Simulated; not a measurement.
# Mg_i (void) in SiO2 (P3_121), charge +2, part 2 of 2

How does the lattice of SiO2 (P3_121) respond to Mg_i (void) at charge +2, and which states lie at the filling edge? The model is a cell of 72 host atoms with 1 Mg put in.

Plane-wave PAW DFT, r2SCAN; relaxation and single points of a defect supercell at fixed charge in a uniform background.

So far: Starting point; Relaxing the atoms, r2SCAN.

## Step 3: Single point on the relaxed structure

Level of this step: plane-wave PAW DFT, r2SCAN; single point of a charged defect supercell on the structure relaxed with r2SCAN; PAW set soft_1.

The relaxed structure is kept and the sampling changed to a 2×2×2 shifted mesh. This run also reports how far each state near the gap is spread.

The sampling is now a 2×2×2 shifted mesh.

qp2.point/input.yaml reads:

```yaml
crystal:
  checkpoint: "../qp2.relax.run"
  host: checkpoint
total_charge: 2
basis:
  ecutwfc: 500
  xc_grid: 2
hamiltonian:
  xc: r2scan
  pseudopotentials: { kind: paw, paw: { folder: soft_1 } }
kpoints:
  mp_grid: { grid: [2, 2, 2], shift: [0.5, 0.5, 0.5] }
scf:
  occupations: { method: fermi_dirac, width: 0.01 }
  max_iter: 100
output:
  forces: true
  eigenvalues: true
  charged_corrections:
    epsilon: [2.49, 2.49, 2.52]
    static_epsilon: [4.64, 4.64, 4.86]
    defect_position: [1.0, 0.173454, 0.083333]
  eigenstates: { localisation: true }
  populations: true
  band_densities: [{ bands: [v1, v1] }, { bands: [c1, c1] }]
  write_density: true
  write_potential: true
  volumetric_format: npy
checkpoint:
  read: "../qp2.relax.run"
  write: "../qp2.point.run"
  compress: false
  write_wavefunctions: false
  write_every: 100000
```

Run with:

```
$ dft run input.yaml --threads 4 --pin off --max-ram 15073MiB --backend cpu --events-out ev --progress --plain --runs-dir out
```

Numbers of over 12 decimals in the logs are rounded to 6 here.

Log:

```text
[...]
crystal.checkpoint: the structure is that of <dir>, a `relax` run, at its step 8: its result, under r2scan at a charge of 2 e; 73 atoms read, 0 with a starting moment; crystal.structure_sha256 for this input is
[...]
Crystal: 73 atoms, lattice volume = 908.797 Å³
Basis set: ecut = 500 eV, 23025 PW (Γ), exchange–correlation on 144×144×160 points (8 copies of the dense FFT grid, shifted against one another)
Bands: 269, of which v1, the nominal top of the filled ones, is band 196 counted from 1 (195 counted from 0)
Symmetry: 1 space group operations
[...]
k-points: 4 of 8 (time reversal used)
[...]
Stability of the state it starts from, as read at its close in the unpolarized treatment: not read negative (Ritz values of 1 − χ₀K, real part plus size of imaginary part, from 0.94 to 0.98, by its mixing steps under no symmetry)
[...]
SCF iter   4: F=-44661.106522 eV  HF=-44661.106522 eV  |F-HF|=9.79e-9  |Δ(HF+E_count)|=   3.39e-8  Δρ=1.84e-6  dr2=2.91e-8  dr2_τ=1.21e-9  ethr=2.55e-11  ⟨swp⟩=13.2  Hψ=8684  notcnv=0
SCF 1 converged in 4 iterations: F = -44661.106522 eV  dr2 = 2.91e-8
[...]
SCF converged after 4 iterations
Free energy (F): -44661.106522 eV
[...]
Internal energy: -44661.106522 eV  (E = F + TS)
E sigma→0 (E₀):  -44661.106522 eV
Fermi energy:    5.656370 eV
[...]
--- Forces (eV/Å), atoms counted from 1 ---
  atom   1  Si    -0.00770797    -0.00133936     0.00343494
  atom   2  Si    -0.00208116    -0.00450886     0.00372015
  [... 3 atoms left out ...]
  atom   6  O      0.00143680     0.00982870    -0.01046212
  atom   7  O     -0.00039376     0.00662613    -0.00559617
  [... 3 atoms left out ...]
  atom  11  Si    -0.00004671    -0.00351353    -0.00418053
  [... 1 atom left out ...]
  atom  13  O      0.00532568     0.00057420    -0.00369639
  [... 25 atoms left out ...]
  atom  39  Si     0.00149364     0.00487819     0.00005179
  [... 4 atoms left out ...]
  atom  44  O      0.00166598    -0.00273932     0.00540513
  [... 9 atoms left out ...]
  atom  54  O     -0.00217984    -0.00063692     0.00680608
  [... 4 atoms left out ...]
  atom  59  O     -0.00774382    -0.00003901     0.00316419
  [... 13 atoms left out ...]
  atom  73  Mg     0.00289948    -0.00068753     0.00204021
  max |Σ_I F_I| component: 1.61e-3 eV/Å
[...]
F Makov-Payne    = n/a  (the rows are of the electrons' constant alone; dft place-levels tells what screens the charge)
[...]
--- Band table (eV) ---
[...]
[... further k-points left out ...]
--- Löwdin populations: 73 sites ---
  site symbol       q [e]
     0     Si      2.2255
     1     Si      2.2137
  [... 3 atoms left out ...]
     5      O      6.8457
     6      O      6.8670
  [... 3 atoms left out ...]
    10     Si      2.2136
  [... 1 atom left out ...]
    12      O      6.8332
  [... 25 atoms left out ...]
    38     Si      2.2255
  [... 4 atoms left out ...]
    43      O      6.8331
  [... 9 atoms left out ...]
    53      O      6.8456
  [... 4 atoms left out ...]
    58      O      6.8671
  [... 13 atoms left out ...]
    72     Mg      8.2763
  spilling = 0.013306 (of n_electrons = 392.000000)
--- Band densities, each state counted as filled ---
  window                                       electrons  max residual (eV)  cut levels
  bands: [v1, v1]                               2.000000             2.8e-9           0
  bands: [c1, c1]                               2.000000             1.9e-4           0
```

Wall time 1.9 min (4 threads of Arm Neoverse V2, shared host); peak memory 5.5 GiB; 7.3 min of CPU time.

The column dr2 measures how far the density is from self-consistency, as an energy; F and HF (Harris–Foulkes) agree once it is small.

Under r2SCAN at a 2×2×2 shifted mesh the largest force component on this structure is 0.01 eV/Å.

From eigenstates.tsv, first k-point; energies on the run's zero. The participation number counts the atoms that a state is spread over, of 73; bands count from 0.

```tsv
spin	band	energy (eV)	occupation	participation	largest share on	share
both	190	2.143	2.00	29.2	O31	0.07
both	191	2.187	2.00	26.7	O69	0.09
both	192	2.261	2.00	21.5	O32	0.11
both	193	2.286	2.00	27.6	O70	0.07
both	194	2.332	2.00	24.2	O50	0.10
both	195	2.353	2.00	27.1	O32	0.09
both	196	9.321	0.00	42.5	Mg73	0.08
both	197	10.032	0.00	43.9	O60	0.05
both	198	10.313	0.00	53.8	O7	0.03
both	199	10.394	0.00	56.5	O54	0.03
both	200	10.890	0.00	54.5	O35	0.04
```

Under r2SCAN at the first k-point of a 2×2×2 shifted mesh, the highest filled state is spread over 27 of 73 atoms, and the lowest empty one, 6.97 eV above it, is spread over 42 of 73 atoms.

Valence electrons by atom (Löwdin), nearest atoms first, with the excess over far atoms of the same element, which can also hold differences between inequivalent host sites (the log counts sites from 0):

```tsv
atom	distance from the centre (Å)	electrons	excess
Mg73	0.44	8.276	-
O54	1.89	6.846	0.063
O6	1.89	6.846	0.063
O13	2.22	6.833	0.050
O44	2.23	6.833	0.050
O7	2.29	6.867	0.084
O59	2.29	6.867	0.084
Si1	2.71	2.225	0.040
```

Smooth density of the highest filled band in the ab plane at fractional z = 0.083, through the centre, with atoms of O and Mg within 0.45 Å of it.

Ten steps, logarithmic in the rise over the least value, from '_' (0.00 × 1e-2 Å⁻³) to '@' (4.41 × 1e-2 Å⁻³), each cell a mean:
```
__________..::--==%%%%++::__________________..::..______
__________--++##%%@@##==..________________::==--..______
________..==##%%****==::________________..----..________
________..==++==::::..____________________..____________
________..::::..________________________________________
__________________________________________......________
______________..::..____________________..--==::________
________..::::++==..______________..--==++##++::________
______::==**##**==..____________..==##%%%%##==..________
____..--**##**==::____________..--**@@%%++==::__________
____..--====--..______________..--++**==....____________
____..::::..__________________..::----..______..::::..__
________________..::::..________....____....::**++--..__
______________..::==--..______________..==++**%%++::____
______________..::::..________________--**##**++--..____
____________________________________..--====::::..______
______________________________________::::..____________
________________________________________________________
________________________________________________________
____________....________________________..______________
________..----::____________________..::..______________
________..--::..__________________::----..______________
________....________::::..________::::..________________
__________________==++==::..____________________________
```
Columns run along a (9.8 Å), rows up along b (9.8 Å). Atoms in or near the plane, at fractional coordinates: O at (0.32, 0.44), O at (0.21, 0.14), O at (0.30, 0.92), O at (0.21, 0.62), O at (0.79, 0.41), O at (0.67, 0.11), O at (0.79, 0.92), O at (0.70, 0.63), Mg at (0.00, 0.13).

Smooth density of the lowest empty band in the ab plane at fractional z = 0.083, through the centre, with atoms of O and Mg within 0.45 Å of it.

Values in units of 1e-2 Å⁻³, 13 rows by 16 columns, each cell a mean:
```
1.1 0.6 0.5 0.2 1.2 0.8 0.0 0.1 0.2 0.5 0.9 0.5 2.7 3.0 0.4 1.2
0.4 0.3 0.2 0.2 0.8 0.2 0.2 0.2 0.3 0.7 0.7 0.2 1.1 0.5 0.5 0.5
0.2 0.2 0.2 0.2 0.2 0.3 0.2 0.2 0.3 0.5 0.6 0.4 0.3 0.4 0.3 0.2
0.2 0.2 0.2 0.2 0.1 0.1 0.2 0.3 0.3 0.4 0.4 0.3 0.2 0.1 0.2 0.2
0.2 0.1 0.1 1.1 0.5 0.1 0.3 0.3 0.3 0.2 0.2 1.7 0.5 0.1 0.2 0.2
0.1 0.1 0.3 0.9 0.2 0.3 0.2 0.2 0.1 0.0 0.2 0.4 0.2 0.2 0.2 0.2
0.2 0.2 0.3 0.4 0.2 0.3 0.1 0.1 0.1 0.1 0.2 0.3 0.2 0.1 0.0 0.1
0.3 0.4 0.6 0.3 1.6 1.8 0.2 0.3 0.2 0.2 0.3 0.2 1.5 0.8 0.1 0.3
0.4 0.6 0.7 0.3 0.3 0.5 0.7 0.4 0.3 0.2 0.2 0.1 0.5 0.3 0.5 0.4
1.0 1.3 1.0 0.4 0.3 0.9 0.8 0.5 0.3 0.4 0.3 0.3 0.4 0.7 0.6 0.7
1.1 0.9 0.6 2.2 0.6 0.5 0.6 0.5 0.4 0.3 0.2 0.5 0.2 0.6 1.1 1.1
1.3 0.6 1.3 3.1 0.3 0.5 0.5 0.3 0.2 0.1 0.9 2.3 0.3 0.9 1.1 1.0
1.9 0.7 0.2 0.2 0.3 0.2 0.1 0.1 0.1 0.1 0.3 0.3 0.3 0.3 0.5 1.4
```
Columns run along a (9.8 Å), rows up along b (9.8 Å). Atoms in or near the plane, at fractional coordinates: O at (0.32, 0.44), O at (0.21, 0.14), O at (0.30, 0.92), O at (0.21, 0.62), O at (0.79, 0.41), O at (0.67, 0.11), O at (0.79, 0.92), O at (0.70, 0.63), Mg at (0.00, 0.13).

Valence density in the ab plane at fractional z = 0.083, through the centre, with atoms of O and Mg within 0.45 Å of it. It is the smooth field of the valence electrons, not physical close to the nuclei.

Values in e/Å³, 13 rows by 16 columns, each cell a mean:
```
 0  0  0  1  3  4  1  0  0  0  0  1  4  3  0  0
 0  0  0  1  3  2  0  0  0  0  0  1  3  1  0  0
 0  0  0  0  0  0  0  0  0  0  0  0  0  0  0  0
 0  0  0  1  1  0  0  0  0  0  0  1  1  0  0  0
 0  0  1  4  2  0  0  0  0  0  2  5  2  0  0  0
 0  0  1  2  1  0  0  0  0  0  2  2  1  0  0  0
 0  0  0  0  1  3  1  0  0  0  0  0  1  1  0  0
 0  0  0  0  3  4  1  0  0  0  0  1  5  3  0  0
 0  0  0  0  1  1  0  0  0  0  0  1  2  0  0  0
 0  0  0  0  0  0  0  0  0  0  0  0  0  0  0  0
 7  1  1  3  2  0  0  0  0  0  1  2  1  0  0  1
11  0  2  4  1  0  0  0  0  1  4  3  0  0  0  9
 0  0  0  0  0  1  0  0  0  0  1  1  0  1  0  0
```
Columns run along a (9.8 Å), rows up along b (9.8 Å). Atoms in or near the plane, at fractional coordinates: O at (0.32, 0.44), O at (0.21, 0.14), O at (0.30, 0.92), O at (0.21, 0.62), O at (0.79, 0.41), O at (0.67, 0.11), O at (0.79, 0.92), O at (0.70, 0.63), Mg at (0.00, 0.13).

## Step 4: What came out

```json
{"charge": "+2", "total moment": "none, the run has no spin polarisation", "energy gained in the first finished relaxation of this state as set up": "6.18 eV, from the start as set up", "largest displacement from the places given at the start": "0.44 Å", "neighbours of Mg73": "O 2.05, O 2.05, O 2.19, O 2.20, O 2.21, O 2.21 Å", "highest filled state at the first k-point": "spread over 27 of 73 atoms", "lowest empty state at the first k-point": "6.97 eV above it, spread over 42 of 73 atoms"}
```

At charge +2 the cell relaxes by 6.18 eV from its start (a figure that depends in part on that start) in its first finished relaxation; after the last one (r2SCAN) atoms stand up to 0.44 Å from the places given at the start; at the first k-point the highest filled state is spread over 27 of 73 atoms and the lowest empty one lies 6.97 eV above it. The energy fell by 6.178 eV from the randomly displaced start; against the sites as typed, Mg73 ends farthest off, by 0.44 Å, once the mean shift is taken out. Keep in mind: r2SCAN makes the gap too small and tends to spread out bound carriers.

[Logs are printed without paths, hosts, clocks, repeated set-up lines and the standing remarks that a program may print on its own settings, such as how far it seeks lower states.]

[Hosts, paths, dates, database ids (printed as entryN), source tags and the programs' standing remarks are cut or masked in the printed files.]

[A defect's name tells the site on which it was built; relaxed atoms can leave that site.]

[For some hosts the program warned that the k-mesh of the response run may be too coarse for force constants and the static dielectric constant; such warnings are not shown here.]
